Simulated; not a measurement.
**TiSe2 (model structure): what the settings do to the optical spectrum**

Aim: to see which settings the spectrum of TiSe2 (model structure) depends on, and what each costs. The structure is a model built here, which may or may not match a known phase.

Program: an electronic-structure code. Level of theory: DFT, PBE, plane-wave PAW, default files, scalar-relativistic, independent-particle optical response without local fields. Results are calculated unless marked as measured.

## (1) Starting point

The cell holds 3 atoms: 2 Se and 1 Ti. Its edges and angles: a = 3.496 Å, b = 3.496 Å, c = 30.123 Å, α = 90.0°, β = 90.0°, γ = 60.0°. All Te replaced by Se in a single layer of TiTe2. Vacuum lies along c. The height across the vacuum is the one that the program set for its solve, not the one typed.

## (2) Relaxation

Spectra hang on bond lengths, so the cell is first brought to its minimum.

This step: DFT, PBE, plane-wave PAW, default files, scalar-relativistic, relaxation.

input.yaml

```yaml
crystal:
  lattice:
    - [3.49632385, 0.0, 0.0]
    - [1.74816193, 3.02790528, 0.0]
    - [0.0, 0.0, 19.4153488]
  atoms:
    - { symbol: Se, position: [0.0, 0.0, 0.58141877] }
    - { symbol: Se, position: [0.66666667, 0.66666667, 0.41858123] }
    - { symbol: Ti, position: [0.33333333, 0.33333333, 0.5] }
  periodic: [true, true, false]
kpoints:
  mp_grid: { grid: [9, 9, 1] }
scf:
  occupations: { method: fermi_dirac, width: 0.05 }
hamiltonian:
  xc: pbe
  pseudopotentials: { kind: paw }
output:
  forces: true
  stress: true
relax:
  f_tol: 0.02
  max_steps: 50
  cell: {}
```

Command:

```sh
> dft run input.yaml --threads 4 --pin off --max-ram 8192MiB --backend cpu --events-out ev --progress --plain --runs-dir out
```

Numbers of over 12 decimals in the logs are rounded to 6 here.

The log of the run:

```text
[...]
F+E_penalty+E_count = -13441.19418702 eV   max|allowed force component| = 4.824e-4 eV/Å   (the final SCF, on the basis selected at the relaxed cell)
  cell:  # Å, volume = 326.9565 Å³
    - [3.540217, -2.9229919968057497e-9, 0]
    - [1.770109, 3.065918, 0]
    - [0, 0, 30.123095]
  atoms:
    - { symbol: Se, position: [-6.092722341119079e-19, 6.092722341119072e-19, 0.373641] }
    - { symbol: Se, position: [0.666667, 0.666667, 0.270893] }
    - { symbol: Ti, position: [0.333333, 0.333333, 0.322267] }
[key lines of the parts left out:]
SCF converged after 8 iterations
Free energy (F): -13441.194187 eV
Fermi energy:    -5.377731 eV
P = ½ c Tr σ = 0.0209 N/m
```

Wall time 9.6 s (4 threads of AMD EPYC 7R13 (Zen 3), shared host); peak memory 0.75 GiB.

With the open boundary the program solves in a cell lengthened to 30.1 Å along the normal; volumes below are of that cell.

The steps of the relaxation:

```
step  energy less that of the first step (eV)  largest force component (eV/Å)  volume (Å³)
   1                                   0.0000                          0.1484       318.90
   2                                  -0.0078                          0.1796       326.92
   3                                  -0.0105                          0.0306       325.92
   4                                  -0.0108                          0.0005       326.96
  5*                                  -0.0109                          0.0005       326.96
```

Relaxation steps marked * repeat the geometry before them on a plane-wave basis chosen anew for their cell, so energy and pressure can jump there.

Forces are held to the 12 operations that the run works with; a distortion that breaks them can't arise in this run.

```
cell as run  before  after  change
      a (Å)   3.496  3.540  +1.3 %
      b (Å)   3.496  3.540  +1.3 %
```

The atoms that moved most (Å, along periodic axes as changes of fractional coordinates times the final cell, across vacuum about the mean position):

```
atom     dx     dy      dz  length
 Se1  0.000  0.000  -0.033   0.033
 Se2  0.000  0.000   0.033   0.033
```

Final coordinates:

```xyz
3
Lattice="3.5402 0.0000 0.0000 1.7701 3.0659 0.0000 0.0000 0.0000 30.1231" Properties=species:S:1:pos:R:3
Se    0.0000    0.0000   11.2552
Se    3.5402    2.0439    8.1601
Ti    1.7701    1.0220    9.7077
```

The relaxation ends with a largest force component of 4.8e-4 eV/Å.

## (3) Spectrum

With the density converged, the vertical transitions are summed over the zone.

This step: DFT, PBE, plane-wave PAW, default files, scalar-relativistic, independent-particle optical response without local fields.

input.yaml

```yaml
crystal:
  lattice:
    - [3.540217063, -2.9e-09, 0.0]
    - [1.770108534, 3.06591791, 0.0]
    - [0.0, 0.0, 18.1]
  atoms:
    - { symbol: Se, position: [0.0, 0.0, 0.5854994763] }
    - { symbol: Se, position: [0.6666666667, 0.6666666667, 0.4145005237] }
    - { symbol: Ti, position: [0.3333333333, 0.3333333333, 0.5] }
kpoints:
  mp_grid: { grid: [11, 11, 1] }
scf:
  occupations: { method: fermi_dirac, width: 0.1 }
hamiltonian:
  xc: pbe
  pseudopotentials: { kind: paw }
output:
  optics:
    e_range: [0, 12]
    de: 0.05
    sigma: 0.1
    drude_damping: 0.03
    nscf_kmesh: { grid: [21, 21, 1] }
    bands: { spectra_wanted_up_to: 12 }
```

The log of the run:

```text
[...]
Crystal: 3 atoms, lattice volume = 196.458 Å³
Basis set: ecut = 420 eV, 3775 PW (Γ)
Bands: 27, of which v1, the nominal top of the filled ones, is band 22 counted from 1 (21 counted from 0)
[...]
k-points: 16 of 121
[...]
SCF 1 converged in 9 iterations: F = -13441.202684 eV  dr2 = 2.11e-12
[...]
SCF converged after 9 iterations
Free energy (F): -13441.202684 eV
[...]
Fermi energy:    -0.443631 eV
[...]
(head of the table of spectra)
# intraband_term = drude
# n_periodic_directions = 2
# eps1_interband_at_0(xx yy zz xy xz yz) = 21.797224 21.797224 3.816068 0.000000 0.000000 0.000000
# eps1_interband_at_0_completed(xx yy zz) = 21.817273 21.817273 3.835264
# k_sum = mesh_cells
# eps2_relative_error = 0.0033
# drude_weight_relative_error = 0.0113
# eps1_interband_at_0_relative_error = 0.0045
# f_sum_interband_n_eff(xx yy zz) = 18.678605 18.678605 19.139725
# f_sum_interband_n_eff_momentum_only(xx yy zz) = 16.569997 16.569997 17.012599
# fermi_ev = -0.427256
# fermi_mp_grid = 21 21 1
# fermi_mp_shift = 0 0 0
# occupation_method = fermi_dirac
# smearing_width_ev = 1e-1
# drude_damping_ev = 3e-2
# drude_plasma_energy_squared_ev2(xx yy zz xy xz yz) = 2.734835 2.734835 0.000000 0.000000 0.000000 0.000000
# drude_plasma_energy_ev(xx yy zz) = 1.653734 1.653734 0.000000
# f_sum_intraband_n_eff(xx yy zz) = 0.389660 0.389660 0.000000
# f_sum_n_eff(xx yy zz) = 19.068265 19.068265 19.139725 of n_electrons = 44.000000
```

Wall time 44 s (4 threads); peak memory 1.6 GiB.

This step gave:

* strongest absorbance peak: 1.175 eV
* peak absorbance: 18.43 %
* bands summed: 60
* spectra valid up to: 18.41 eV
* program's estimate of the k-sum error in Im epsilon: 0.33 %
* electrons in the f-sum: 19.07

The absorbance of the free sheet, E ∥ x or y has structure finer than the step of the table below, so its rows give means over 0.25 eV, whole bins alone (the curve runs from 0.3 to 12 eV). Peaks (eV: height): 1.200: 18.2, 3.600: 17.6, 4.700: 13.2, 5.300: 10.1, 7.450: 8.48, 9.500: 15.8, 11.850: 10.8.

The absorbance of the free sheet, E ∥ x or y by photon energy; means over each step:

photon energy (eV), absorbance of the free sheet, E ∥ x or y (%) and a bar from the least value:
```
     0.50        1.7 
     0.75        3.7 ####
     1.00        9.6 #################
     1.25       14.8 #############################
     1.50        6.4 ##########
     1.75        3.8 ####
     2.00        3.0 ###
     2.25        3.5 ####
     2.50        6.1 ##########
     2.75        5.7 #########
     3.00        5.5 ########
     3.25        8.9 ################
     3.50       15.3 ##############################
     3.75       14.7 #############################
     4.00       11.4 #####################
     4.25       11.7 ######################
     4.50       12.0 #######################
     4.75       12.1 #######################
     5.00        8.7 ###############
     5.25        9.1 ################
     5.50        6.6 ###########
     5.75        4.7 #######
     6.00        3.9 #####
     6.25        4.3 ######
     6.50        2.4 #
     6.75        2.9 ###
     7.00        4.1 #####
     7.25        6.6 ###########
     7.50        8.0 ##############
     7.75        6.4 ##########
     8.00        9.0 ################
     8.25        9.6 #################
     8.50        9.5 #################
     8.75       11.1 #####################
     9.00       12.3 #######################
     9.25       12.4 ########################
     9.50       15.2 ##############################
     9.75       13.4 ##########################
    10.00       12.7 ########################
    10.25       13.0 #########################
    10.50       10.7 ####################
    10.75        9.8 ##################
    11.00        9.8 ##################
    11.25        9.5 #################
    11.50        8.0 ##############
    11.75        9.4 #################
```

## (4) Settings drawn wide

A setting or two is moved away from the usual value to see whether the spectrum cares.

This step: DFT, PBEsol, plane-wave PAW, default files, scalar-relativistic, independent-particle optical response without local fields.

Changes to input.yaml since step 3:

```diff
@@ -14,3 +14,3 @@
 hamiltonian:
-  xc: pbe
+  xc: pbesol
   pseudopotentials: { kind: paw }
```

The log of the run:

```text
[...]
Crystal: 3 atoms, lattice volume = 196.458 Å³
Basis set: ecut = 420 eV, 3775 PW (Γ)
Bands: 27, of which v1, the nominal top of the filled ones, is band 22 counted from 1 (21 counted from 0)
[...]
k-points: 16 of 121
[...]
SCF 1 converged in 9 iterations: F = -13325.636730 eV  dr2 = 2.22e-12
[...]
SCF converged after 9 iterations
Free energy (F): -13325.636730 eV
[...]
Fermi energy:    -0.529251 eV
[...]
(head of the table of spectra)
# intraband_term = drude
# n_periodic_directions = 2
[...]
# eps1_interband_at_0_completed(xx yy zz) = 21.850106 21.850106 3.849974
# k_sum = mesh_cells
# eps2_relative_error = 0.0035
# drude_weight_relative_error = 0.0106
# eps1_interband_at_0_relative_error = 0.0037
# f_sum_interband_n_eff(xx yy zz) = 18.673544 18.673544 19.156229
# f_sum_interband_n_eff_momentum_only(xx yy zz) = 16.578378 16.578378 17.039388
# fermi_ev = -0.512817
# fermi_mp_grid = 21 21 1
# fermi_mp_shift = 0 0 0
# occupation_method = fermi_dirac
# smearing_width_ev = 1e-1
# drude_damping_ev = 3e-2
[...]
# drude_plasma_energy_ev(xx yy zz) = 1.694830 1.694830 0.000000
# f_sum_intraband_n_eff(xx yy zz) = 0.409267 0.409267 0.000000
# f_sum_n_eff(xx yy zz) = 19.082811 19.082811 19.156229 of n_electrons = 44.000000
```

It took 47 s on 4 threads; peak memory 1.6 GiB.

This step gave:

```
strongest absorbance peak                           : 1.152 eV
peak absorbance                                     : 18.59 %
spectra valid up to                                 : 18.47 eV
program's estimate of the k-sum error in Im epsilon : 0.35 %
electrons in the f-sum                              : 19.08
```

The absorbance of the free sheet has structure finer than the step of the table below, so its rows give means over 0.25 eV, whole bins alone (the curve runs from 0.3 to 12 eV). Peaks (eV: height): base run 1.200: 18.2, 3.600: 17.6, 4.700: 13.2, 5.300: 10.1, 7.450: 8.48, 9.500: 15.8, 11.850: 10.8; settings drawn wide 1.150: 18.6, 3.600: 17.2, 4.700: 13.0, 5.300: 10.2, 7.450: 9.14, 9.400: 15.0.

The runs together. The absorbance of the free sheet by photon energy; means over each step:

```
photon energy (eV)  base run (%)  settings drawn wide (%)
              0.50          1.75                     1.84
              0.75          3.70                     3.82
              1.00          9.57                     10.8
              1.25          14.8                     14.1
              1.50          6.37                     6.01
              1.75          3.77                     3.68
              2.00          2.99                     2.99
              2.25          3.49                     3.61
              2.50          6.11                     6.32
              2.75          5.68                     5.74
              3.00          5.53                     5.46
              3.25          8.87                     8.90
              3.50          15.3                     15.0
              3.75          14.7                     14.7
              4.00          11.4                     11.3
              4.25          11.7                     11.7
              4.50          12.0                     11.9
              4.75          12.1                     12.1
              5.00          8.68                     8.92
              5.25          9.12                     9.15
              5.50          6.61                     7.13
              5.75          4.73                     4.75
              6.00          3.88                     4.00
              6.25          4.28                     4.34
              6.50          2.42                     2.69
              6.75          2.90                     3.19
              7.00          4.13                     4.19
              7.25          6.64                     6.42
              7.50          8.04                     8.74
              7.75          6.43                     7.43
              8.00          8.96                     9.75
              8.25          9.56                     10.0
              8.50          9.53                     9.74
              8.75          11.1                     11.3
              9.00          12.3                     12.5
              9.25          12.4                     13.0
              9.50          15.2                     14.6
              9.75          13.4                     12.9
             10.00          12.7                     12.4
             10.25          13.0                     12.8
             10.50          10.7                     10.4
             10.75          9.84                     9.65
             11.00          9.84                     9.77
             11.25          9.50                     8.99
             11.50          8.02                     7.89
             11.75          9.40                     9.53
```

The strongest peak goes from 1.18 to 1.15 eV, at about the same cost.

## (5) Functional PBEsol

The cell stays as it is, so only the potential changes with the functional.

input.yaml is that of step 4.

The log of the run:

```text
[...]
Crystal: 3 atoms, lattice volume = 196.458 Å³
Basis set: ecut = 420 eV, 3775 PW (Γ)
Bands: 27, of which v1, the nominal top of the filled ones, is band 22 counted from 1 (21 counted from 0)
[...]
k-points: 16 of 121
[...]
SCF 1 converged in 9 iterations: F = -13325.636730 eV  dr2 = 2.22e-12
[...]
SCF converged after 9 iterations
Free energy (F): -13325.636730 eV
[...]
Fermi energy:    -0.529251 eV
[...]
(head of the table of spectra)
# intraband_term = drude
# n_periodic_directions = 2
[...]
# eps1_interband_at_0_completed(xx yy zz) = 21.850106 21.850106 3.849974
# k_sum = mesh_cells
# eps2_relative_error = 0.0035
# drude_weight_relative_error = 0.0106
# eps1_interband_at_0_relative_error = 0.0037
# f_sum_interband_n_eff(xx yy zz) = 18.673544 18.673544 19.156229
# f_sum_interband_n_eff_momentum_only(xx yy zz) = 16.578378 16.578378 17.039388
# fermi_ev = -0.512817
# fermi_mp_grid = 21 21 1
# fermi_mp_shift = 0 0 0
# occupation_method = fermi_dirac
# smearing_width_ev = 1e-1
# drude_damping_ev = 3e-2
[...]
# drude_plasma_energy_ev(xx yy zz) = 1.694830 1.694830 0.000000
# f_sum_intraband_n_eff(xx yy zz) = 0.409267 0.409267 0.000000
# f_sum_n_eff(xx yy zz) = 19.082811 19.082811 19.156229 of n_electrons = 44.000000
```

It took 44 s on 4 threads; peak memory 1.6 GiB; 2.7 min of CPU time.

The absorbance of the free sheet has structure finer than the step of the table below, so its rows give means over 0.5 eV, whole bins alone (the curve runs from 0.3 to 12 eV). Peaks (eV: height): base run 1.20: 18.2, 3.60: 17.6, 4.70: 13.2, 5.30: 10.1, 7.45: 8.48, 9.50: 15.8, 11.85: 10.8; functional PBEsol 1.15: 18.6, 3.60: 17.2, 4.70: 13.0, 5.30: 10.2, 7.45: 9.14, 9.40: 15.0.

The runs together. Table of absorbance of the free sheet by photon energy; means over each step:

```
photon energy (eV)  base run (%)  functional PBEsol (%)
               1.0          10.2                   10.8
               1.5          7.26                   6.79
               2.0          3.13                   3.13
               2.5          5.49                   5.67
               3.0          6.18                   6.15
               3.5          14.1                   13.8
               4.0          12.0                   12.0
               4.5          12.2                   12.1
               5.0          9.29                   9.44
               5.5          6.99                   7.33
               6.0          4.22                   4.16
               6.5          2.84                   3.18
               7.0          4.26                   4.27
               7.5          7.55                   8.12
               8.0          8.48                   9.32
               8.5          9.80                   10.0
               9.0          12.1                   12.3
               9.5          14.2                   14.0
              10.0          12.9                   12.7
              10.5          10.9                   10.7
              11.0          9.82                   9.58
              11.5          8.43                   8.40
```

The strongest peak goes from 1.18 to 1.15 eV, at about the same cost.

[end of part 1 of 2]

[Logs are printed without paths, hosts, clocks, repeated set-up lines and the standing remarks that a program may print on its own settings, such as how far it seeks lower states.]

[Hosts, paths, dates, database ids (printed as entryN), source tags and the programs' standing remarks are cut or masked in the printed files.]
